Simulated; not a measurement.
# Magnetic state of AlFe3 from several starts, part 2 of 2

Does AlFe3 prefer parallel or opposed moments?

Plane-wave spin-polarised DFT; first run at PBEsol; each input names its own settings.

So far, largest site moment (μB): step 2 (run 1 (ferro +++)) 2.41; step 3 (start moments [0.0, 2.8, -2.8, -2.8] μB, initial order ferri +--) 2.41.

## 4. Run 3 (antiferro q=(0,1/2,1/2) +−+−−+)

Level of this step: PBEsol; plane-wave spin-polarised DFT, collinear, PAW, self-consistent single point; PAW set soft_1.

Wavevectors q are in fractions of the reciprocal vectors of the first cell as typed.

This order needs a doubled cell of 8 atoms.

Contents of input.yaml:

```yaml
crystal:
  lattice:
    - [0.0, 2.8871421494, 2.8871421494]
    - [5.7742842988, 0.0, 5.7742842988]
    - [5.7742842988, 2.8871421494, 2.8871421494]
  atoms:
    - { symbol: Al, position: [0.0, 0.0, 0.0] }
    - { symbol: Al, position: [0.0, 0.5, 0.0] }
    - { symbol: Fe, position: [0.5, 0.0, 0.5], spin: 2.8 }
    - { symbol: Fe, position: [0.5, 0.5, 0.5], spin: -2.8 }
    - { symbol: Fe, position: [0.25, 0.0, 0.25], spin: 2.8 }
    - { symbol: Fe, position: [0.25, 0.5, 0.25], spin: -2.8 }
    - { symbol: Fe, position: [0.75, 0.0, 0.75], spin: -2.8 }
    - { symbol: Fe, position: [0.75, 0.5, 0.75], spin: 2.8 }
magnetization:
  spin_polarized: true
kpoints:
  mp_grid: { grid: [12, 6, 12] }
hamiltonian:
  xc: pbesol
  pseudopotentials: { kind: paw, paw: { folder: soft_1 }, xc_functional: pbe }
scf:
  occupations: { method: fermi_dirac, width: 0.1 }
  lower_state_search: "off"
checkpoint:
  write: ground.run
  compress: false
  write_wavefunctions: false
  write_every: 100000
```

Run with:

```bash
$ dft run input.yaml --threads 4 --pin off --max-ram 8192MiB --backend cpu --events-out ev --progress --plain --runs-dir out
```

Numbers of over 12 decimals in the logs are rounded to 6 here.

What it wrote:

```text
[...]
Per-site moments (μB) at R_I (Å): [(0.00154182, 1.031390), (-0.00154182, 1.031390), (2.320212, 1.031390), (-2.320212, 1.031390), (1.641167, 1.031390), (-1.641167, 1.031390), (-1.641167, 1.031390), (1.641167, 1.031390)]
Free energy (F): -27743.081913 eV
[...]
Internal energy: -27742.782404 eV  (E = F + TS)
E sigma→0 (E₀):  -27742.932158 eV
Entropy (-TS):   -0.299509 eV (-37.439 meV/atom)
Fermi energy:    15.647001 eV
[...]
[key lines of the parts left out:]
SCF converged after 22 iterations
Magnetization: 0.0000 μB (51.0000 up, 51.0000 down)
```

It took 37 s on 4 threads of Arm Neoverse V1, shared host; peak memory 0.95 GiB.

Site moment by atom:

```csv
atom,site moment (μB)
Al1,0.00
Al2,0.00
Fe3,2.32
Fe4,-2.32
Fe5,1.64
Fe6,-1.64
Fe7,-1.64
Fe8,1.64
```

The run ends antiferromagnetic, with moments up to 2.32 μB, 73.2 meV an atom above the first run in free energy.

## 5. Start 4: antiferro q=(0,1/2,1/2) +−+−+−

A self-consistent run from these starting moments shows which magnetic state they lead to.

The cell is doubled to 8 atoms to hold this order.

Changes to input.yaml since step 4:

```diff
@@ -12,4 +12,4 @@
     - { symbol: Fe, position: [0.25, 0.5, 0.25], spin: -2.8 }
-    - { symbol: Fe, position: [0.75, 0.0, 0.75], spin: -2.8 }
-    - { symbol: Fe, position: [0.75, 0.5, 0.75], spin: 2.8 }
+    - { symbol: Fe, position: [0.75, 0.0, 0.75], spin: 2.8 }
+    - { symbol: Fe, position: [0.75, 0.5, 0.75], spin: -2.8 }
 magnetization:
```

What it wrote:

```text
[...]
Crystal: 8 atoms, lattice volume = 96.264 Å³
Basis set: ecut = 420 eV, 1891 PW (Γ), FFT grids on a1, a2−a3, −a1+a3
Bands: 72, of which v1, the nominal top of the filled ones, is band 51 counted from 1 (50 counted from 0)
Symmetry: 8 space group operations
[...]
k-points: 172 of 864
[...]
Starting moments: Σ|m| = 16.8 μB on 6 of 8 sites
[...]
Per-site moments (μB) at R_I (Å): [(0.00473804, 1.031390), (-0.00473804, 1.031390), (2.506971, 1.031390), (-2.506971, 1.031390), (0.024577, 1.031390), (-0.024577, 1.031390), (0.024577, 1.031390), (-0.024577, 1.031390)]
Free energy (F): -27742.925742 eV
[...]
Internal energy: -27742.591061 eV  (E = F + TS)
E sigma→0 (E₀):  -27742.758402 eV
Entropy (-TS):   -0.334681 eV (-41.835 meV/atom)
Fermi energy:    15.526996 eV
[...]
[key lines of the parts left out:]
SCF converged after 40 iterations
Magnetization: 0.0000 μB (51.0000 up, 51.0000 down)
```

Wall time 66 s (4 threads); peak memory 1.4 GiB; 4.3 min of CPU time.

The run ends antiferromagnetic, with moments up to 2.51 μB; some typed moments fell under 0.15 μB, 92.7 meV an atom above the first run in free energy.

## 6. Start 5: antiferro q=(0,0,1/2) +−+−−+

A self-consistent run from these starting moments shows which magnetic state they lead to.

This order needs a doubled cell of 8 atoms.

This run holds the same structure in another cell (b 8.166 → 4.083 Å, c 7.072 → 8.166 Å, α 30.0 → 60.0°, β 54.7 → 60.0°).

input.yaml, the sections that differ from step 5:

```yaml
crystal:
  lattice:
    - [0.0, 2.8871421494, 2.8871421494]
    - [2.8871421494, 0.0, 2.8871421494]
    - [5.7742842988, 5.7742842988, 0.0]
  atoms:
    - { symbol: Al, position: [0.0, 0.0, 0.0] }
    - { symbol: Al, position: [0.0, 0.0, 0.5] }
    - { symbol: Fe, position: [0.5, 0.5, 0.25], spin: 2.8 }
    - { symbol: Fe, position: [0.5, 0.5, 0.75], spin: -2.8 }
    - { symbol: Fe, position: [0.25, 0.25, 0.125], spin: 2.8 }
    - { symbol: Fe, position: [0.25, 0.25, 0.625], spin: -2.8 }
    - { symbol: Fe, position: [0.75, 0.75, 0.375], spin: -2.8 }
    - { symbol: Fe, position: [0.75, 0.75, 0.875], spin: 2.8 }
kpoints:
  mp_grid: { grid: [12, 12, 6] }
# magnetization, hamiltonian, scf, checkpoint: as in step 5
```

What it wrote:

```text
[...]
Crystal: 8 atoms, lattice volume = 96.264 Å³
Basis set: ecut = 420 eV, 1901 PW (Γ)
Bands: 72, of which v1, the nominal top of the filled ones, is band 51 counted from 1 (50 counted from 0)
Symmetry: 6 space group operations
[...]
k-points: 98 of 864 (time reversal used)
[...]
Starting moments: Σ|m| = 16.8 μB on 6 of 8 sites
[...]
k-point 0 ↑: bands = [... 47 lower, 15.2040, 15.2040, 15.4957, 16.1738, 16.1738, 16.2212, 16.2212, 16.3424, ... 17 higher]
  k-point 1 ↑: bands = [... 47 lower, 15.1728, 15.1728, 15.4988, 16.1758, 16.1758, 16.2298, 16.2298, 16.4511, ... 17 higher]
  k-point 2 ↑: bands = [... 47 lower, 15.0736, 15.0736, 15.5190, 16.1806, 16.1806, 16.2470, 16.2470, 16.7953, ... 17 higher]
  k-point 97 ↓: bands = [... 47 lower, 14.7969, 14.9935, 15.2649, 15.3805, 15.3806, 15.4764, 15.9307, 16.4462, ... 17 higher]
[key lines of the parts left out:]
SCF converged after 56 iterations
Magnetization: 0.0000 μB (51.0000 up, 51.0000 down)
Free energy (F): -27743.334845 eV
Fermi energy:    15.563467 eV
```

It took 3.5 min on 4 threads; peak memory 2.4 GiB; 14 min of CPU time.

The run ends antiferromagnetic, with moments up to 2.40 μB; some typed moments turned over, 41.6 meV an atom above the first run in free energy.

## 7. Ranking

Lowest of the starts tried; no proof of the ground state; «order kept» is no where a typed moment turned over or fell under 0.15 μB. Ranking, by row:

```csv
typed order,final state,order kept,energy over the lowest (meV an atom),energy (meV a magnetic atom),largest moment (μB),net moment (μB a cell),atoms
ferro +++,ferromagnetic,yes,0,0,2.407,6.05,4
ferri +--,ferromagnetic,no,0,0,2.407,6.049,4
"antiferro q=(0,0,1/2) +-+--+",antiferromagnetic,no,41.58,55.44,2.399,0,8
"antiferro q=(0,1/2,1/2) +-+--+",antiferromagnetic,yes,73.19,97.59,2.32,0,8
"antiferro q=(0,1/2,1/2) +-+-+-",antiferromagnetic,no,92.72,123.6,2.507,0,8
```

## 8. Results

```json
{
 "lowest state found": "ferromagnetic (typed ferro +++)",
 "largest site moment in that state": "2.41 μB",
 "net moment a cell in that state": "6.05 μB",
 "next state": "antiferromagnetic, 55.4 meV a magnetic atom higher"
}
```

**Reading.** Of the runs that finished, the ferromagnetic state from the start «ferro +++» lies lowest, with moments up to 2.41 μB, 55 meV a magnetic atom below the next, an antiferromagnetic state. 3 of 5 starts lost or turned typed moments, so their energies belong to the state reached, not the one typed.

**Limits.** Only free energies at a smearing of 0.1 eV are compared; with states at the Fermi level the differences shift at zero width. Only 4 distinct collinear end states were compared; further patterns, canted and longer-period orders are not in the ranking. The cell is a computed entry of a database, at its computed volume; whether it is the phase that this substance takes at low temperature was not checked, so the results belong to this structure alone. The program's own search for lower states was off in the run that this rests on.

[Logs and program files are shortened in this print: banners, set-up blocks, solver, clock and traceback lines can be left out without a mark of their own.]

[Logs are printed without paths, hosts, clocks, repeated set-up lines and the standing remarks that a program may print on its own settings, such as how far it seeks lower states.]

[Hosts, paths, dates, database ids (printed as entryN), source tags and the programs' standing remarks are cut or masked in the printed files.]

[Where a cell is said to come from a database of computed structures, the database is the Materials Project.]
